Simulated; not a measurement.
# Optical response of a layer of CaH2O2 (model structure)

Wanted: the polarisability per area and the absorbance of a CaH2O2 (model structure) sheet. The cell was made here by substitution or stacking, whether or not such a phase is known.

Calculated with an electronic-structure code; DFT, PBE, plane-wave PAW, default files, scalar-relativistic, independent-particle optical response without local fields.

Most raw output is cut from this account.

### Step 1. The structure

The cell holds 5 atoms: 1 Ca, 2 O and 2 H. Its edges and angles: a = 3.480 Å, b = 3.480 Å, c = 32.489 Å, α = 90.0°, β = 90.0°, γ = 59.8°. All Mg replaced by Ca in a single layer of MgH2O2. Vacuum lies along c. The height across the vacuum is the one that the program set for its solve, not the one typed.

### Step 2. Relaxation

Spectra hang on bond lengths, so the cell is first brought to its minimum.

This step: DFT, PBE, plane-wave PAW, default files, scalar-relativistic, relaxation.

Contents of input.yaml:

```yaml
crystal:
  lattice:
    - [3.47987877, 0.0, 0.0]
    - [1.75146836, 3.00697768, 0.0]
    - [0.0, 0.0, 19.97103023]
  atoms:
    - { symbol: Ca, position: [0.32734111, 0.33081311, 0.5] }
    - { symbol: O, position: [0.0, 0.0, 0.55747836] }
    - { symbol: O, position: [0.65815421, 0.65815421, 0.44252164] }
    - { symbol: H, position: [0.91421383, 0.07616783, 0.60876819] }
    - { symbol: H, position: [0.58198638, 0.74394038, 0.39123181] }
  periodic: [true, true, false]
kpoints:
  mp_grid: { grid: [9, 9, 1] }
scf:
  occupations: { method: fermi_dirac, width: 0.05 }
hamiltonian:
  xc: pbe
  pseudopotentials: { kind: paw }
output:
  forces: true
  stress: true
relax:
  f_tol: 0.02
  max_steps: 50
  cell: {}
```

Run with:

```
$ dft run input.yaml --threads 4 --pin off --max-ram 8192MiB --backend cpu --events-out ev --progress --plain --runs-dir out
```

Run time: 19 s. Hardware: 4 threads of Intel Xeon 6975P-C (Granite Rapids), shared host; peak memory 0.69 GiB.

With the open boundary the program solves in a cell lengthened to 32.5 Å along the normal; volumes below are of that cell.

The steps of the relaxation:

| step | energy less that of the first step (eV) | largest force component (eV/Å) | volume (Å³) |
| --- | --- | --- | --- |
| 1 | 0.0000 | 3.6431 | 339.96 |
| 2 | -0.4081 | 1.4729 | 356.93 |
| 3 | -0.4415 | 0.7836 | 369.60 |
| 4 | -0.4601 | 0.4654 | 370.05 |
| 5 | -0.2436 | 2.6289 | 369.47 |
| 6 | -0.4721 | 0.0253 | 366.66 |
| 7 | -0.4725 | 0.0007 | 366.18 |
| 8* | -0.4971 | 0.0038 | 366.18 |
| 9 | -0.4965 | 0.0047 | 369.88 |
| 10 | -0.4960 | 0.0015 | 370.84 |
| 11* | -0.4988 | 0.0022 | 370.84 |

Relaxation steps marked * repeat the geometry before them on a plane-wave basis chosen anew for their cell, so energy and pressure can jump there. Relaxation step 5 was tried and not accepted.

The run keeps the 2 symmetry operations that it works with, so distortions that break them were not tested.

| cell as run | before | after | change |
| --- | --- | --- | --- |
| a (Å) | 3.480 | 3.631 | +4.3 % |
| b (Å) | 3.480 | 3.631 | +4.3 % |
| γ (°) | 59.78 | 59.99 | +0.4 % |

The atoms that moved most (Å, along periodic axes as changes of fractional coordinates times the final cell, across vacuum about the mean position):

| atom | dx | dy | dz | length |
| --- | --- | --- | --- | --- |
| H4 | 0.090 | -0.150 | -0.072 | 0.190 |
| H5 | 0.084 | -0.154 | 0.072 | 0.190 |
| O3 | -0.036 | 0.116 | 0.015 | 0.123 |
| O2 | -0.082 | 0.090 | -0.015 | 0.123 |
| Ca1 | -0.056 | 0.098 | 0.000 | 0.113 |

Final coordinates:

```xyz
5
Lattice="3.6306 -0.0066 0.0000 1.8216 3.1406 0.0000 0.0000 0.0000 32.4889" Properties=species:S:1:pos:R:3
Ca    1.7350    1.1343    9.9855
O    -0.0823    0.0898   11.1186
O     3.5523    2.1789    8.8524
H     3.5482    0.0831   12.0854
H     3.5523    2.1789    7.8857
```

The relaxation ends with a largest force component of 0.0022 eV/Å.

### Step 3. Ground state and bands

The self-consistent density comes first; it also tells whether there is a gap, which decides the occupations and the need for a Drude term.

This step: DFT, PBE, plane-wave PAW, default files, scalar-relativistic, ground state.

The cell differs from the one that the last finished run ended in (c 32.489 → 19.200 Å).

Contents of input.yaml:

```yaml
crystal:
  lattice:
    - [3.6306187688, -0.0066456297, 0.0]
    - [1.8215952507, 3.1405775824, 0.0]
    - [0.0, 0.0, 19.2]
  atoms:
    - { symbol: Ca, position: [0.2963369634, 0.3618172486, 0.5] }
    - { symbol: O, position: [-0.0369769352, 0.0285065926, 0.559017004] }
    - { symbol: O, position: [0.6296476194, 0.6951311472, 0.440982996] }
    - { symbol: H, position: [0.9630198058, 0.0284861354, 0.6093674806] }
    - { symbol: H, position: [0.6296680766, 0.6951344062, 0.3906325194] }
kpoints:
  mp_grid: { grid: [8, 8, 1] }
  band_path:
    path:
      - [0.0, 0.0, 0.0]
      - [0.33330083, -0.33330083, 0.0]
      - [0.66669917, 0.33330083, 0.0]
      - [0.5, 0.5, 0.0]
      - [0.0, 0.0, 0.0]
    npoints: 15
scf:
  occupations: { method: fermi_dirac, width: 0.05 }
  n_extra_bands: 9
hamiltonian:
  xc: pbe
  pseudopotentials: { kind: paw }
output:
  forces: true
  stress: true
  populations: true
  write_bands: true
```

Elapsed: 2.1 s, on 4 threads; peak memory 0.58 GiB; 7.3 s of CPU time.

Numbers from this step:

```
free energy                  : -2987.8613 eV
Fermi energy                 : -1.131 eV
gap by band count            : 3.715 eV
electrons                    : 24
symmetry operations          : 4
gap on the k-mesh            : 3.715 eV
gap on the path              : 3.715 eV
least direct gap on the path : 3.715 eV
```

There is a gap, 3.72 eV on the path, so no carriers' term is needed.

Electronic bands along the path, in eV, zero at the Fermi level; v1 is the highest filled band, c1 the lowest empty one:

| point | v4 | v3 | v2 | v1 | c1 | c2 | c3 | c4 |
| --- | --- | --- | --- | --- | --- | --- | --- | --- |
| Γ | -2.83 | -2.83 | -1.89 | -1.89 | 1.82 | 2.20 | 3.21 | 4.07 |
| 0.47 of the way | -2.80 | -2.68 | -2.65 | -2.17 | 3.03 | 3.15 | 4.34 | 5.10 |
| X | -3.06 | -2.92 | -2.92 | -2.27 | 5.43 | 5.54 | 5.54 | 6.37 |
| 0.53 of the way | -3.37 | -2.69 | -2.54 | -2.30 | 4.71 | 5.13 | 5.16 | 5.56 |
| A1 | -3.06 | -2.92 | -2.92 | -2.27 | 5.43 | 5.54 | 5.54 | 6.37 |
| 0.47 of the way | -3.25 | -2.88 | -2.57 | -2.35 | 5.05 | 5.32 | 5.36 | 5.77 |
| Y | -3.37 | -2.68 | -2.55 | -2.30 | 4.70 | 5.13 | 5.15 | 5.56 |
| 0.47 of the way | -2.80 | -2.68 | -2.68 | -2.12 | 3.01 | 3.13 | 4.31 | 5.06 |
| Γ | -2.83 | -2.83 | -1.89 | -1.89 | 1.82 | 2.20 | 3.21 | 4.07 |

### Step 4. Spectrum

The spectrum is a sum over vertical transitions between filled and empty bands at the fixed density, so many empty bands are needed.

This step: DFT, PBE, plane-wave PAW, default files, scalar-relativistic, independent-particle optical response without local fields.

input.yaml, the sections that differ from step 3:

```yaml
kpoints:
  mp_grid: { grid: [8, 8, 1] }
scf:
  occupations: { method: fixed }
output:
  optics:
    e_range: [0, 20]
    de: 0.05
    sigma: 0.15
    nscf_kmesh: { grid: [12, 12, 1] }
    bands: { spectra_wanted_up_to: 20 }
# crystal, hamiltonian: as in step 3
```

It took 15 s on 4 threads; peak memory 1.3 GiB.

Read-outs, printed or worked out from the files:

| Item | Value |
| --- | --- |
| static polarisability along x | 0.6842 Å |
| onset (0.5 % absorbance, or the direct gap if higher) | 3.728 eV |
| strongest absorbance peak | 10.30 eV |
| peak absorbance | 9.710 % |
| least direct gap on the mesh | 3.715 eV |
| bands summed | 79 |
| spectra valid up to | 24.88 eV |
| program's estimate of the k-sum error in Im epsilon | 0.07 % |
| electrons in the f-sum | 14.11 |

The absorbance of the free sheet, E ∥ x or y has structure finer than the step of the table below, so its rows give means over 1 eV, whole bins alone (the curve runs from 0 to 20 eV). Peaks (eV: height): 8.0: 5.23, 10.3: 9.71, 11.8: 4.82, 14.3: 5.12.

The absorbance of the free sheet, E ∥ x or y by photon energy; means over each step:

photon energy (eV), absorbance of the free sheet, E ∥ x or y (%) and a bar:
```
        3       0.00 
        4       0.60 ###
        5       0.77 ###
        6       0.90 ####
        7       3.17 #############
        8       4.66 ###################
        9       3.83 ################
       10       7.21 ##############################
       11       5.91 #########################
       12       3.76 ################
       13       3.31 ##############
       14       4.18 #################
       15       3.20 #############
       16       2.89 ############
       17       2.74 ###########
       18       3.11 #############
       19       3.53 ###############
```

The Im polarisability per area, E ∥ x or y has structure finer than the step of the table below, so its rows give means over 1 eV, whole bins alone (the curve runs from 0 to 20 eV). Peaks (eV: height): 7.2: 1.15, 10.3: 1.64, 14.2: 0.595.

The Im polarisability per area, E ∥ x or y by photon energy; means over each step:

| photon energy (eV) | Im polarisability per area, E ∥ x or y (Å) |
| --- | --- |
| 2 | 0 |
| 3 | 3.8e-4 |
| 4 | 0.235 |
| 5 | 0.241 |
| 6 | 0.239 |
| 7 | 0.728 |
| 8 | 0.963 |
| 9 | 0.693 |
| 10 | 1.22 |
| 11 | 0.916 |
| 12 | 0.514 |
| 13 | 0.413 |
| 14 | 0.489 |
| 15 | 0.347 |
| 16 | 0.293 |
| 17 | 0.260 |
| 18 | 0.280 |
| 19 | 0.303 |

The Re polarisability per area, E ∥ x or y by photon energy:

| photon energy (eV) | Re polarisability per area, E ∥ x or y (Å) |
| --- | --- |
| 0.0 | 0.684 |
| 0.5 | 0.686 |
| 1.0 | 0.694 |
| 1.5 | 0.707 |
| 2.0 | 0.727 |
| 2.5 | 0.759 |
| 3.0 | 0.811 |
| 3.5 | 0.956 |
| 4.0 | 0.844 |
| 4.5 | 0.779 |
| 5.0 | 0.910 |
| 5.5 | 0.817 |
| 6.0 | 0.885 |
| 6.5 | 1.13 |
| 7.0 | 1.38 |
| 7.5 | 0.792 |
| 8.0 | 0.514 |
| 8.5 | 0.341 |
| 9.0 | 0.645 |
| 9.5 | 0.596 |
| 10.0 | 0.785 |
| 10.5 | -0.0775 |
| 11.0 | -0.614 |
| 11.5 | -0.140 |
| 12.0 | -0.294 |
| 12.5 | -0.0980 |
| 13.0 | 0.0970 |
| 13.5 | -0.0448 |
| 14.0 | 0.0707 |
| 14.5 | -0.192 |
| 15.0 | -0.103 |
| 15.5 | -0.0419 |
| 16.0 | -0.0624 |
| 16.5 | -0.00668 |
| 17.0 | 0.0243 |
| 17.5 | 0.0714 |
| 18.0 | 0.0478 |
| 18.5 | 0.0729 |
| 19.0 | 0.0168 |
| 19.5 | 0.0125 |
| 20.0 | 0.0212 |

### Step 5. Static response with local fields

A static field by perturbation theory: the induced potential is included, and the Born charges come with it.

This step: DFT, PBE, plane-wave PAW, default files, scalar-relativistic, static field response by perturbation theory with local fields.

Edit input.yaml of step 4 so:

```diff
@@ -11,2 +11,3 @@
     - { symbol: H, position: [0.6296680766, 0.6951344062, 0.3906325194] }
+  periodic: [true, true, false]
 kpoints:
@@ -18,8 +19,2 @@
   pseudopotentials: { kind: paw }
-output:
-  optics:
-    e_range: [0, 20]
-    de: 0.05
-    sigma: 0.15
-    nscf_kmesh: { grid: [12, 12, 1] }
-    bands: { spectra_wanted_up_to: 20 }
+dielectric: {}
```

Wall time 17 s (4 threads); peak memory 1.2 GiB.

Read-outs, printed or worked out from the files:

- static polarisability along x: 0.6529 Å

Polarisability per area with local fields (Å):

```
0.6529 0.0000 0.0000
0.0000 0.6529 0.0000
0.0000 0.0000 0.2584
```

Diagonal elements. Born, by row:

| atom | Z*xx (e) | Z*yy (e) | Z*zz (e) |
| --- | --- | --- | --- |
| Ca1 | 2.407 | 2.406 | 0.782 |
| O2 | -1.508 | -1.508 | -0.429 |
| O3 | -1.508 | -1.508 | -0.429 |
| H4 | 0.305 | 0.305 | 0.038 |
| H5 | 0.305 | 0.305 | 0.038 |

The principal values of the polarisability per area with local fields are 0.2584, 0.6529 and 0.6529 Å.

### Step 6. What came out

```
gap on the path                                                   : 3.72 eV
least direct gap on the path                                      : 3.72 eV
static polarisability along x                                     : 0.684 Å
onset (0.5 % absorbance, or the direct gap if higher)             : 3.73 eV
strongest absorbance peak                                         : 10.3 eV
peak absorbance                                                   : 9.71 %
static polarisability along x (static response with local fields) : 0.653 Å
```

What this shows: At this level (PBE, independent particles) the CaH2O2 sheet has a static in-plane polarisability of 0.68 Å (0.65 Å with local fields) and absorbs 0.0 % of green light at normal incidence. The gap on the path is direct, 3.72 eV. In the base run the highest peak of the absorbance is 9.7 % of normally incident light, at 10.30 eV (E ∥ x, up to 20 eV). With local fields and the functional's kernel the static response is 0.653 against 0.684 for independent particles (-5 %). In the base spectrum excitons and phonon-assisted transitions are missing, and so are local fields; PBE gaps are as a rule too small, which pulls the onset down and the polarisability up. In the base run ε includes the program's bounded estimate of what the bands above those summed add. In the base run the cell is 19.2 Å high, and the in-plane polarisability is (ε − 1) times that height over 4π; a run in another cell uses its own height.

[Logs are printed without paths, hosts, clocks, repeated set-up lines and the standing remarks that a program may print on its own settings, such as how far it seeks lower states.]

[Hosts, paths, dates, database ids (printed as entryN), source tags and the programs' standing remarks are cut or masked in the printed files.]
